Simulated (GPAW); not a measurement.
# Energy-loss spectra of SnS2 (Berndtite-2T) at finite momentum

What would EELS show for SnS2 (Berndtite-2T) at finite q? The cell comes from an older database entry, whose edges can differ from later determinations, mostly by under a per cent.

Calculated with GPAW 26.7.0; DFT, PBE, plane-wave PAW (GPAW data sets), scalar-relativistic, RPA, finite momentum transfer.

The database entry behind the starting cell differs from later determinations by our own check (c about 0.5 % short), so it need not match the best structure at ambient conditions.

**1. Set-up**

The structure is trigonal, space group P-3m1 (No. 164). Conventional cell: a = 3.639 Å, b = 3.639 Å, c = 5.868 Å, α = 90.00°, β = 90.00°, γ = 120.00°. Sn has 6 S at 2.56 Å nearest. Nearest to S lie 3 Sn at 2.56 Å. Farther neighbours and most contacts between anions are not listed.

**2. Ground state**

The self-consistent density comes first; it also tells whether there is a gap, which decides the occupations and the need for a Drude term.

This step: DFT, PBE, plane-wave PAW (GPAW data sets), scalar-relativistic, ground state (GPAW 26.7.0).

gs.py reads:

```python
from ase import Atoms
from ase.dft.bandgap import bandgap
from gpaw import GPAW, PW, FermiDirac

atoms = Atoms(['Sn', 'S', 'S'],
              cell=[[3.639000000016, 0.000000000000, 0.000000000000],
                    [-1.819500000008, 3.151466444386, 0.000000000000],
                    [0.000000000000, 0.000000000000, 5.868000000000]],
              scaled_positions=[[0.000000000000, 0.000000000000, 0.000000000000],
                                [0.666666666667, 0.333333333333, 0.750000000000],
                                [0.333333333333, 0.666666666667, 0.250000000000]],
              pbc=[True, True, True])
atoms.calc = GPAW(mode=PW(500), xc='PBE', kpts={'size': (7, 7, 4), 'gamma': True},
                  occupations=FermiDirac(0.05), maxiter=150, txt='gs.txt')
print('energy (eV)', atoms.get_potential_energy())
print('Fermi level (eV)', atoms.calc.get_fermi_level())
print('valence electrons', atoms.calc.get_number_of_electrons())
print('gap (eV)', bandgap(atoms.calc, output=None)[0])
print('direct gap (eV)', bandgap(atoms.calc, direct=True, output=None)[0])
atoms.calc.write('gs.gpw')
```

Command:

```bash
> OMP_NUM_THREADS=1 python gs.py
```

Numbers of over 12 decimals in the logs are rounded to 6 here.

What it wrote:

```text
__  _  _
 | _ |_)|_||  |
 |__||  | ||/\| - 26.7.0

Versions:
  Python: 3.12.14
  ASE:    3.29.0
  Numpy:  2.5.5
  Scipy:  1.18.1
  Libxc:  7.0.0

Input parameters:
  mode=PW(ecut=500.0),
  kpts=MonkhorstPack(size=(7, 7, 4), gamma=True),
  maxiter=150,
  occupations=Occupations(name='fermi-dirac', width=0.05, fixmagmom=False),
  xc=XC(name='PBE')

Diagonalizing LCAO Hamiltonian
Converting LCAO to pw mode

            S

[...]
|         15 |        10.215 |     0.000 |
|         16 |        10.215 |     0.000 |

Gap: 1.469 eV
Transition (v -> c):
  (s=0, k=0, n=12, [0.00, 0.00, 0.00]) -> (s=0, k=18, n=13, [0.43, 0.00, -0.25])
Direct/indirect transitions are different
Direct gap: 1.939 eV
Transition at: (s=0, k=18, n=12, [0.43, 0.00, -0.25])

--- standard output ---
energy (eV) -13.325814
Fermi level (eV) 5.521702
valence electrons 26.0
gap (eV) 1.468635
direct gap (eV) 1.939460
[key lines of the parts left out:]
Converged in 9 steps
Free energy:     -13.325814
dipole moment: (-6.043604, -10.467828, -19.490995)  # |e|*Ang
```

Elapsed: 18 s, on 1 thread of Arm Neoverse N1, shared host; peak memory 0.16 GiB.

This step gave:

```
energy                 : -13.33 eV
Fermi energy           : 5.522 eV
gap on the k-mesh      : 1.469 eV
direct gap on the mesh : 1.939 eV
electrons              : 26
```

There is a gap, 1.47 eV on this mesh (points off the mesh can give less).

**3. Bands for the response**

At the fixed density, many empty bands are solved on the mesh of the response, since the spectrum sums over them.

This step: DFT, PBE, plane-wave PAW (GPAW data sets), scalar-relativistic, bands at fixed density (GPAW 26.7.0).

nscf.py reads:

```python
from ase.dft.bandgap import bandgap
from gpaw import GPAW, FermiDirac

calc = GPAW('gs.gpw').fixed_density(kpts={'size': (10, 10, 6), 'gamma': True}, nbands=52, convergence={'bands': 46},
                                    occupations=FermiDirac(0.001), txt='nscf.txt')
print('gap (eV)', bandgap(calc, output=None)[0])
print('direct gap (eV)', bandgap(calc, direct=True, output=None)[0])
print('top band over the Fermi level (eV)', min(calc.get_eigenvalues(kpt=k)[45] for k in range(len(calc.get_ibz_k_points()))) - calc.get_fermi_level())
calc.write('full.gpw', mode='all')
```

Command:

```bash
> OMP_NUM_THREADS=1 python nscf.py
```

What it wrote:

```text
Diagonalizing LCAO Hamiltonian
Converting LCAO to pw mode
convergence criteria:
- Maximum integral of absolute [eigenst]ate change: 4e-08 eV^2 / valence electron
maximum number of iterations: 150

SCF iterations
|iter     |      energy | eigst |  dens |
|iter:   1||             | +3.62 |       |
|iter:   2||             | +2.30 |       |
|iter:   3||             | +1.35 |       |
[...]
|iter:  12||             | -6.92 |       |
|iter:  13||             | -7.39 |       |
|iter:  14||             | -7.86c|       |
SCF steps: 14
  __  _  _
 | _ |_)|_||  |
 |__||  | ||/\| - 26.7.0

Versions:
  Python: 3.12.14
  ASE:    3.29.0
  Numpy:  2.5.5
  Scipy:  1.18.1
  Libxc:  7.0.0

Input parameters:
  mode=PW(ecut=500.0),
  convergence={'bands': 46},
  gpts=array([20, 20, 32]),
  kpts=MonkhorstPack(size=(10, 10, 6), gamma=True),
  maxiter=150,
  nbands=52,
  occupations=Occupations(name='fermi-dirac', width=0.001, fixmagmom=False),
  parallel={},
  xc=XC(name='PBE')

--- standard output ---
gap (eV) 1.444209
direct gap (eV) 1.971524
top band over the Fermi level (eV) 28.245418
```

Run time: 3.1 min. Hardware: 1 thread; peak memory 0.28 GiB.

This step gave:

* gap on the k-mesh: 1.444 eV
* direct gap on the mesh: 1.972 eV

**4. Loss at finite momentum**

The inverse dielectric function at finite momentum is what electrons and inelastic X-rays measure.

This step: DFT, PBE, plane-wave PAW (GPAW data sets), scalar-relativistic, RPA, finite momentum transfer (GPAW 26.7.0).

eels.py reads:

```python
import numpy as np
from gpaw.response.df import DielectricFunction

df = DielectricFunction('full.gpw', frequencies={'type': 'nonlinear', 'domega0': 0.03, 'omega2': 8},
                        ecut=60,
                        eta=0.1,
                        nbands=46,
                        txt='df.txt')
for i, q_c in enumerate([[0.1000000000, 0.0000000000, 0.0000000000], [0.2000000000, 0.0000000000, 0.0000000000], [0.5000000000, 0.0000000000, 0.0000000000]]):
    df.get_eels_spectrum(xc='RPA', q_c=np.array(q_c), filename=f'eels_{i}.csv')
```

Command:

```bash
> OMP_NUM_THREADS=1 python eels.py
```

What it wrote:

```text
Using integrator: PointIntegrator
NonLinearFrequencyDescriptor(from 0.000 to 52.232 eV, 471 points)
Nonperiodic BCs:  [False False False]
Using integrator: PointIntegrator
NonLinearFrequencyDescriptor(from 0.000 to 52.232 eV, 471 points)
Nonperiodic BCs:  [False False False]

Calculating chi0 body with:
    Ground state adapter containing:
    Number of spins: 1
    Number of kpoints: 600
    Number of irreducible kpoints: 72
    Number of completely occupied states: 13
    Number of partially occupied states: 13

    Linear response parametrization:
    q_c: [0.1, 0.0, 0.0]
    Number of frequency points: 471
    Planewave cutoff: 60.0
    Number of bands: 46
    Number of planewaves: 76
    Broadening (eta): 0.1

Integrating chi0 body.

Symmetries of q_c:
    Direct symmetries (Uq -> q): 2
    Indirect symmetries (TUq -> q): 0
In total 2 allowed symmetries.

330 groups of equivalent kpoints. 45.000000% reduction.

Integral kind: spectral function
```

Elapsed: 1.9 min, on 1 thread; peak memory 0.36 GiB.

Numbers from this step:

```
centre of weight of the strongest loss peak in the window : 18.70 eV
```

The momentum lies along (0.87, 0.50, 0.00); shown as far as the bands summed reach, 28 eV. The loss function −Im 1/ε(q,E) by energy loss; read off at these points:

```csv
energy loss (eV),q = 0.20 Å⁻¹,q = 0.40 Å⁻¹,q = 1.00 Å⁻¹
0.0,0,0,0
1.0,0.00119,0.00121,0.00110
2.0,0.00669,0.00952,0.0107
3.0,0.0302,0.0346,0.0346
4.0,0.0399,0.0482,0.0594
5.0,0.0610,0.0542,0.0405
6.0,0.115,0.0811,0.0582
7.0,0.126,0.123,0.130
8.0,0.195,0.174,0.207
9.0,0.275,0.334,0.257
10.0,0.305,0.354,0.264
11.0,0.403,0.414,0.341
12.0,0.529,0.498,0.334
13.0,0.634,0.582,0.387
14.0,0.864,0.756,0.448
15.0,1.00,0.882,0.503
16.0,1.38,1.15,0.458
17.0,1.83,1.42,0.571
17.8,2.42,1.98,0.675
18.0,2.39,2.06,0.749
19.0,2.07,1.94,0.936
20.0,1.68,1.94,1.03
20.8,1.85,1.90,1.22
21.0,1.81,1.84,1.27
22.0,1.37,1.49,1.37
22.4,1.15,1.32,1.46
23.0,0.870,1.05,1.37
24.0,0.624,0.744,1.45
25.0,0.474,0.553,1.30
26.0,0.529,0.593,1.21
27.0,0.645,0.708,0.928
28.0,0.884,0.898,0.997
```

The most distinct maxima of the loss function −Im 1/ε(q,E) (q = 0.20 Å⁻¹) lie at 17.8 and 28.0 eV, the highest at 17.8 eV.

**5. Results**

| Item | Value |
| --- | --- |
| centre of weight of the strongest loss peak in the window (loss at finite momentum, q = 0.20 per Å) | 18.7 eV |

At q = 0.20 Å⁻¹ the loss function has distinct maxima near 17.9 eV and 20.9 eV. Heights and fine structure depend on the k-mesh and the broadening typed. The window ends at 28 eV, and stronger loss can lie above it. Excitons are missing, and the PBE gap shifts the onset of loss.

[Machine, clock and banner lines and Python warnings are left out of the logs.]

[Logs are printed without paths, hosts, clocks, repeated set-up lines and the standing remarks that a program may print on its own settings, such as how far it seeks lower states.]

[Hosts, paths, dates, database ids (printed as entryN), source tags and the programs' standing remarks are cut or masked in the printed files.]
